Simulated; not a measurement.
Entries from a set of simulations; values are calculated unless marked as measured.

**AlNi3: parallel and opposed starts**

It takes space group Pm-3m (No. 221, cubic). Conventional cell: a = 3.523 Å, b = 3.523 Å, c = 3.523 Å, α = 90.00°, β = 90.00°, γ = 90.00°. Nearest to Al lie 12 Ni at 2.49 Å. Ni has 4 Al at 2.49 Å and 8 Ni at 2.49 Å nearest. Farther neighbours are not listed.

```xyz
4
Lattice="3.5231 0.0000 0.0000 0.0000 3.5231 0.0000 0.0000 0.0000 3.5231" Properties=species:S:1:pos:R:3 pbc="T T T"
Al    0.0000    0.0000    0.0000
Ni    0.0000    1.7615    1.7615
Ni    1.7615    0.0000    1.7615
Ni    1.7615    1.7615    0.0000
```

* method: PBEsol; plane-wave spin-polarised DFT, collinear, PAW, self-consistent single point; PAW set soft_1 (and 1 further level or step)
* program: unnamed code
* settings of one run: cutoff 420 eV, 12×12×12 k-mesh, Fermi-Dirac occupations, smearing width 0.1 eV, search for lower states off, start orbitals atoms, PAW set soft 1
* cost: 2 runs, 29 s in all on 4 threads of Arm Neoverse V1, shared host (the runs of this entry)
* notes: The program’s warnings: seeded moment not kept. Functional: PBEsol. The cell is a computed entry of a database, at its computed volume; whether it is the phase that this substance takes at low temperature was not checked, so the results belong to this structure alone. The program’s own search for lower states was off in the run that this rests on.
* lowest state found: non-magnetic
* starts that kept a moment: 0 of 2

None of the 2 starts keeps a moment, so these runs find no magnetism at this level; orders in larger cells may still exist. The runs' energies spread over under 0.001 meV an atom.

[Logs and program files are shortened in this print: banners, set-up blocks, solver, clock and traceback lines can be left out without a mark of their own.]

[Logs are printed without paths, hosts, clocks, repeated set-up lines and the standing remarks that a program may print on its own settings, such as how far it seeks lower states.]

[Hosts, paths, dates, database ids (printed as entryN), source tags and the programs' standing remarks are cut or masked in the printed files.]

[Where a cell is said to come from a database of computed structures, the database is the Materials Project.]
